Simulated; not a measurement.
## Quasiparticle gap of Te2Mo (layers cut from the bulk crystal)

Aim: the quasiparticle gap of Te2Mo (layers cut from the bulk crystal), starting from HSE06.

Program: the unnamed code. Level of theory: HSE06, then G0W0 on it, plane waves, PAW. Results are calculated unless marked as measured.

## 1. Starting point

The cell holds 6 atoms: 4 Te and 2 Mo. Cell: a = 3.439 Å, b = 3.439 Å, c = 43.800 Å, α = 90.0°, β = 90.0°, γ = 120.0°. It derives from Te2Mo. Regions: layer 1, 3 atoms (2 Te and 1 Mo); layer 2, 3 atoms (2 Te and 1 Mo). Vacuum lies along c.

The structure was relaxed with PBEsol-D3(BJ). The runs that relaxed it are not among those shown. Spin-orbit coupling is left out unless a step names it. The default PAW set here is soft_2. Its files were made with PBE. The Coulomb interaction is cut off across the vacuum.

## 2. HSE06 levels on the mesh and at listed points

HSE06 mixes in a quarter of exact exchange at short range.

This step: DFT, HSE06, plane waves, PAW.

Contents of input.yaml:

```yaml
crystal:
  lattice:
    - [3.4389077306, 0.0, 0.0]
    - [-1.7194538653, 2.978181456, 0.0]
    - [0.0, 0.0, 43.8]
  atoms:
    - { symbol: Te, position: [0.3333333333, 0.6666666667, 0.3824180727] }
    - { symbol: Mo, position: [0.6666666667, 0.3333333333, 0.4238418147] }
    - { symbol: Te, position: [0.3333333333, 0.6666666667, 0.4653490213] }
    - { symbol: Te, position: [0.6666666667, 0.3333333333, 0.5346509787] }
    - { symbol: Mo, position: [0.3333333333, 0.6666666667, 0.5761581853] }
    - { symbol: Te, position: [0.6666666667, 0.3333333333, 0.6175819273] }
  periodic: [true, true, false]
kpoints:
  mp_grid: { grid: [6, 6, 1] }
  band_path:
    path:
      - [0.0, 0.0, 0.0]
      - [0.5, 0.0, 0.0]
      - [0.3333333333, 0.3333333333, 0.0]
      - [0.2222222222, 0.2222222222, 0.0]
    npoints: 1
hamiltonian:
  xc: hse06
scf:
  occupations: { method: fixed }
  n_extra_bands: 6
output:
  eigenvalues: true
```

Started as:

```
$ dft run input.yaml --threads 32 --pin off --max-ram 129024MiB --backend cuda --events-out ev --progress --plain --runs-dir out --devices 1 --max-vram 157GiB  # rebuilt from the run's record
```

Numbers of over 12 decimals in the logs are rounded to 6 here.

Log:

```text
scf.n_extra_bands = 6 over 46 filled bands (N_el = 92.0): the run solves 52 bands
GPUs: using 1 of 1 available (devices: 1).
Engine: dft, aarch64-unknown-linux-gnu
Pseudopotentials: kind: paw
Pseudopotential: Te, paw, valence charge 16, recommended cutoff 420 eV (normal), Te.paw
Pseudopotential: Mo, paw, valence charge 14, recommended cutoff 420 eV (normal), Mo.paw
Functional definition: HSE06
  parameter a = 0.25
  parameter omega = 0.11/bohr
  exchange = pbe_x - a*pbe_x_sr(omega) + a*exact_x_sr(omega)
  correlation = pbe_c
davidson cushion auto → on  (no smearing: the cushion is to keep the highest requested band from converging to the state above it; pin scf.eigensolver.cushion to override)
device memory: the entry about to start is reckoned to put 9.5 GiB on a device that reports 182.5 GiB free (of which the cap on the GPU budget leaves the run 157.0 GiB)
GPU FFT provider: cuFFT
GPU libraries: cuBLAS 13.8.1, cuFFT 12.4.0, cuSOLVER 12.3.2
GPU matrix products: emulated (plane waves: as basis.precision tells), large ones in fixed point in workspaces of 1.00 GiB
Crystal: 6 atoms, lattice volume = 448.586 Å³
Basis set: ecut = 420 eV, 8715 PW (Γ)
Bands: 52, of which v1, the nominal top of the filled ones, is band 46 counted from 1 (45 counted from 0)
Symmetry: 12 space group operations
Space group: P-3m1 (ITA 164), of the structure as read, at distance tolerance 7.7e-5 Å
k-points: 7 of 36
Non-local potential: Te, projectors of the file, l = 0: 2, l = 1: 2, l = 2: 2, l = 3: 2
Non-local potential: Mo, projectors of the file, l = 0: 3, l = 1: 2, l = 2: 2, l = 3: 1
PAW form: soft (Blöchl's): semilocal exchange-correlation on the pseudo side does not see the compensation charge
PAW frozen core: Te, regenerated for the run's functional, and the local potential with it (the file was generated under x = pbe(κ = 0.804, μ = 0.219515), c = pbe(β = 0.066725))
PAW frozen core: Mo, regenerated for the run's functional, and the local potential with it (the file was generated under x = pbe(κ = 0.804, μ = 0.219515), c = pbe(β = 0.066725))
PAW one-centre angular grid: Te, 590 points (default); XC on 64 Gauss nodes
PAW one-centre angular grid: Mo, 590 points (default); XC on 64 Gauss nodes
Initial density: superposition of atomic densities (neutral atoms: chi_scale 0, normalization atom), corrected by the library's trained network
Initial wavefunctions: pseudopotential atomic-orbital guess
GPU buffer pool allocated for 172800 grid points (all kernels)
GPU transforms: local potential and band sums: pruned to the plane-wave sphere, on 24×24×300
Functional: x = pbe(κ = 0.804, μ = 0.219515), c = pbe(β = 0.066725), warm-up for x = pbe(κ = 0.804, μ = 0.219515) + 0.25 (exact − pbe) at short range (hse, ω = 0.207870 Å⁻¹), c = pbe(β = 0.066725); HSE06 as pw.x's `hse` composes it (authors' and Libxc's form: `xc: wpbeh`)
SCF iter   1: F=—  HF=-37833.141699 eV  |F-HF|=—  |Δ(HF+E_count)|=         —  Δρ=2.95e-3  dr2=1.16e-1  ethr=1.77e-3  ⟨swp⟩=6.7  Hψ=1571  notcnv=0
preconditioner: auto → none  [insulator: Δε(μ)=0.724 eV  Ē_g=6.625 eV  n_scr=28 (ndim 8)  ℏωp=10.5 eV  f_vac=0.675]
SCF iter   2: F=—  HF=-37833.382369 eV  |F-HF|=—  |Δ(HF+E_count)|=   2.41e-1  Δρ=5.73e-3  dr2=3.12e0  ethr=1.27e-4  ⟨swp⟩=5.3  Hψ=1061  notcnv=0
SCF iter   3: F=—  HF=-37833.148038 eV  |F-HF|=—  |Δ(HF+E_count)|=   2.34e-1  Δρ=1.25e-3  dr2=1.45e-2  ethr=1.27e-4  ⟨swp⟩=4.3  Hψ=969  notcnv=0
SCF iter   4: F=—  HF=-37833.152197 eV  |F-HF|=—  |Δ(HF+E_count)|=   4.16e-3  Δρ=9.97e-4  dr2=1.55e-2  ethr=1.58e-5  ⟨swp⟩=3.7  Hψ=880  notcnv=0
iter 5 solved again at ethr=1.20e-6 eV; its pass at ethr=1.58e-5 eV (dr2=1.11e-3 eV) is discarded
SCF iter   5: F=—  HF=-37833.150732 eV  |F-HF|=—  |Δ(HF+E_count)|=   1.47e-3  Δρ=3.93e-4  dr2=1.21e-3  ethr=1.20e-6  ⟨swp⟩=2.9  Hψ=1672  notcnv=0
SCF iter   6: F=—  HF=-37833.150849 eV  |F-HF|=—  |Δ(HF+E_count)|=   1.17e-4  Δρ=1.17e-4  dr2=6.37e-5  ethr=1.20e-6  ⟨swp⟩=2.9  Hψ=822  notcnv=0
SCF iter   7: F=-37833.150873 eV  HF=-37833.150873 eV  |F-HF|=2.32e-8  |Δ(HF+E_count)|=   2.39e-5  Δρ=2.62e-5  dr2=2.13e-6  ethr=6.92e-8  ⟨swp⟩=4.1  Hψ=983  notcnv=0
SCF 1 stopped early in 7 iterations: F = -37833.150873 eV  dr2 = 2.13e-6
  greatest PAW one-centre occupation: 0.998 electrons in one spin orbital (limit 2), on the Mo atom at site 4 (counted from 0), in its partial waves of l = 0
device memory: the entry about to start is reckoned to put 10.3 GiB (of the 10.6 GiB reckoned in all, the device holds 0.2 GiB already) on a device that reports 182.3 GiB free (of which the cap on the GPU budget leaves the run 156.8 GiB)
GPU FFT provider: cuFFT
GPU libraries: cuBLAS 13.8.1, cuFFT 12.4.0, cuSOLVER 12.3.2
GPU matrix products: emulated (plane waves: as basis.precision tells), large ones in fixed point in workspaces of 1.00 GiB
Initial density: handed on by an earlier stage of this run
Initial wavefunctions: those handed on with the density
GPU buffer pool allocated for 172800 grid points (all kernels)
GPU transforms: local potential and band sums: pruned to the plane-wave sphere, on 24×24×300
Functional: x = pbe(κ = 0.804, μ = 0.219515) + 0.25 (exact − pbe) at short range (hse, ω = 0.207870 Å⁻¹), c = pbe(β = 0.066725); HSE06 as pw.x's `hse` composes it (authors' and Libxc's form: `xc: wpbeh`)
Exchange kernel: α = 0.2500, screened, ω = 0.2079 Å⁻¹, Wigner–Seitz truncation, v(0) = 1045.8545 eV·Å³, q-mesh 6×6×1, nearest image of the exchange supercell L = 20.63 Å, pair-density grid 18×18×192, without the augmentation charges, whose exchange is taken in its separable form by FFT convolution over the k-point mesh (sized by the pseudopotential files, 20×20×300 at the most), smooth part of the exact exchange by density-matrix convolution in up to 10.52 GiB of GPU memory as planned if the GPU has room (build and FFT work areas not counted)
Frozen-core exchange: fock
SCF iter   1: F=—  HF=-37855.001965 eV  |F-HF|=—  |Δ(HF+E_count)|=         —  Δρ=5.54e-3  dr2=3.01e-1  ethr=2.32e-8  ⟨swp⟩=10.9  Hψ=2403  notcnv=0
preconditioner: auto → none  [insulator: Δε(μ)=1.163 eV  Ē_g=7.764 eV  n_scr=28 (ndim 8)  ℏωp=10.5 eV  f_vac=0.675]
SCF iter   2: F=—  HF=-37855.142226 eV  |F-HF|=—  |Δ(HF+E_count)|=   1.40e-1  Δρ=8.80e-3  dr2=1.43e0  ethr=2.32e-8  ⟨swp⟩=9.0  Hψ=2299  notcnv=0  defer=2  recentre
SCF iter   3: F=—  HF=-37854.960770 eV  |F-HF|=—  |Δ(HF+E_count)|=   1.81e-1  Δρ=2.60e-3  dr2=5.43e-2  ethr=2.32e-8  ⟨swp⟩=8.7  Hψ=2227  notcnv=0  defer=2
SCF iter   4: F=—  HF=-37854.967022 eV  |F-HF|=—  |Δ(HF+E_count)|=   6.25e-3  Δρ=1.17e-3  dr2=1.07e-2  ethr=2.32e-8  ⟨swp⟩=6.4  Hψ=1769  notcnv=0
SCF iter   5: F=—  HF=-37854.965227 eV  |F-HF|=—  |Δ(HF+E_count)|=   1.79e-3  Δρ=3.50e-4  dr2=7.11e-4  ethr=2.32e-8  ⟨swp⟩=5.9  Hψ=1579  notcnv=0
SCF iter   6: F=—  HF=-37854.967307 eV  |F-HF|=—  |Δ(HF+E_count)|=   2.08e-3  Δρ=4.30e-4  dr2=2.57e-3  ethr=2.32e-8  ⟨swp⟩=5.0  Hψ=1407  notcnv=0
SCF iter   7: F=-37854.966936 eV  HF=-37854.966938 eV  |F-HF|=2.02e-6  |Δ(HF+E_count)|=   3.70e-4  Δρ=2.30e-5  dr2=5.97e-6  ethr=2.32e-8  ⟨swp⟩=5.0  Hψ=1210  notcnv=0
SCF 2 stopped early in 7 iterations: F = -37854.966936 eV  dr2 = 5.97e-6
hybrid outer 1: dexx = +1.999e-2 eV, tail = 2.35e-4 eV
GPU FFT provider: cuFFT
GPU libraries: cuBLAS 13.8.1, cuFFT 12.4.0, cuSOLVER 12.3.2
GPU matrix products: emulated (plane waves: as basis.precision tells), large ones in fixed point in workspaces of 1.00 GiB
GPU buffer pool allocated for 172800 grid points (all kernels)
GPU transforms: local potential and band sums: pruned to the plane-wave sphere, on 24×24×300
Exchange kernel: α = 0.2500, screened, ω = 0.2079 Å⁻¹, Wigner–Seitz truncation, v(0) = 1045.8545 eV·Å³, q-mesh 6×6×1, nearest image of the exchange supercell L = 20.63 Å, pair-density grid 18×18×192, without the augmentation charges, whose exchange is taken in its separable form by FFT convolution over the k-point mesh (sized by the pseudopotential files, 20×20×300 at the most), smooth part of the exact exchange by density-matrix convolution in up to 10.52 GiB of GPU memory as planned if the GPU has room (build and FFT work areas not counted)
Frozen-core exchange: fock
SCF iter   1: F=—  HF=-37854.967109 eV  |F-HF|=—  |Δ(HF+E_count)|=         —  Δρ=2.37e-5  dr2=2.78e-6  ethr=1.27e-6  ⟨swp⟩=2.0  Hψ=805  notcnv=0
preconditioner: auto → none  [insulator: Δε(μ)=1.172 eV  Ē_g=7.685 eV  n_scr=28 (ndim 8)  ℏωp=10.5 eV  f_vac=0.676]
SCF iter   2: F=—  HF=-37854.967112 eV  |F-HF|=—  |Δ(HF+E_count)|=   3.14e-6  Δρ=1.63e-5  dr2=1.76e-6  ethr=2.66e-9  ⟨swp⟩=4.6  Hψ=1351  notcnv=0
SCF iter   3: F=—  HF=-37854.967111 eV  |F-HF|=—  |Δ(HF+E_count)|=   3.90e-7  Δρ=6.96e-6  dr2=3.38e-7  ethr=1.80e-9  ⟨swp⟩=2.4  Hψ=810  notcnv=0
iter 4 solved again at ethr=2.82e-12 eV; its pass at ethr=2.53e-10 eV (dr2=2.59e-9 eV) is discarded
SCF iter   4: F=-37854.967111 eV  HF=-37854.967111 eV  |F-HF|=1.51e-9  |Δ(HF+E_count)|=   2.35e-8  Δρ=9.95e-7  dr2=2.40e-8  ethr=2.85e-12 (applied; sched 2.82e-12)  ⟨swp⟩=4.0  Hψ=2200  notcnv=0
eigensolver tolerance schedule calibrated: the retry pair's looser diagonalisation under-reported the residual by θ = 0.23 (0.12/decade); ethr = c·dr2/N_el runs at the constant in force after the calibration composes with the one it found (an armed cap, an earlier calibration), c = 7.5e-2
SCF 3 converged in 4 iterations: F = -37854.967111 eV  dr2 = 2.40e-8
hybrid outer 2: dexx = +3.039e-6 eV, tail = 8.16e-8 eV, Δε = 1.33e-3 eV (about 5.23e-5 eV left of the loop's levels)
device memory: the entry about to start is reckoned to put 1.6 GiB on a device that reports 182.4 GiB free (of which the cap on the GPU budget leaves the run 157.0 GiB)
NSCF: frozen V_eff on 4 k-points
hybrid SCF converged: 2 outer / 11 inner (+7 warm-up), last move |dexx| = 3.04e-6 eV, tail = 8.16e-8 eV
Stability not checked: this state was not tested for a lower state beside it, because the functional holds exact exchange (a hybrid, or Hartree-Fock), whose exchange loop this test does not read (fock_operator; see scf.lower_state_search)
Free energy (F): -37854.967112 eV
Frozen-core exchange: fock
Harris-Foulkes:  -37854.967112 eV  (|F-HF|=1.51e-9)
Internal energy: -37854.967112 eV  (E = F + TS)
E sigma→0 (E₀):  -37854.967112 eV
Fermi energy:    -4.829197 eV
--- Per-component energies (eV) ---
  E_band       = -2920.124086
  E_kinetic    = 1611.096641
  E_local      = -506804.452338  (includes V_loc(G=0)·N_el)
  E_nonlocal   = -961.552850
  E_hartree    = 253057.022465
  E_xc         = -698.145022
  E_vxc        = -703.645062  (∫ρ·V_xc dr)
  E_exx        = -265.331020  (= α·E_x^exact, valence–valence)
  E_paw        = -24979.761359  (= ΣΔE_a)
  E_vpaw       = -1644.934550  (= ΣTr[D̂ρ^β])
  E_aug_tail   = -0.000626  (compensation charges beyond the density's cutoff)
  E_ewald      = 241187.758324
  E_core_change = -1.601326  (= ΣΔE_core)
  E_smearing   = -0.000000  (= −TS)
  E_closure    = 0.000000  (closes the sum)
  Σ components = -37854.967112   (vs F -37854.967112, Δ=2.91e-11)
--- Band table (eV; the first three rows and the last of 7) ---
[... rows of the band table ...]
  the weakly bound empty levels are not read free of the cell's end (exact_exchange)
```

Elapsed: 6.9 s, on 1 × NVIDIA GB200 with 32 threads of Arm Neoverse V2, shared host; peak memory 2.7 GiB.

Reading the cycles: dr2 is the Hartree energy of the density residual (eV), the measure of convergence; HF is the Harris–Foulkes estimate of the energy, which meets the free energy F at convergence.

Numbers from this step:

* gap: 1.146 eV
* valence top at: Γ
* conduction bottom at: k = (0.222, 0.222, 0.000)
* least direct gap: 1.724 eV
* cell height: 43.8 Å
* thickness between outer atoms: 10.30 Å
* ionisation potential (top face): 4.829 eV
* electron affinity (top face): 3.683 eV
* exact-exchange fraction: 0.25

Over mesh and listed points the gap is 1.146 eV, from k = Γ to k = (0.222, 0.222, 0.000). The least direct gap found is 1.724 eV, at k = (0.333, 0.333, 0.000). On the 6×6×1 mesh alone the same run gives 1.172 eV, so that mesh misses an edge of HSE06: 1.172 − 1.146 = +0.026 eV.

(Continued in part 2 of 2.)

[Paths, hosts, dates, memory and timing lines, banners, echoed tables and standing remarks are left out of the program output.]

[Logs are printed without paths, hosts, clocks, repeated set-up lines and the standing remarks that a program may print on its own settings, such as how far it seeks lower states.]

[Runs of the session that timed out or met a known fault of the program may be left out.]

[Cells called generated may have been cut or substituted from an entry of the Crystallography Open Database or the Materials Project.]

[Hosts, paths, dates, database ids (printed as entryN), source tags and the programs' standing remarks are cut or masked in the printed files.]
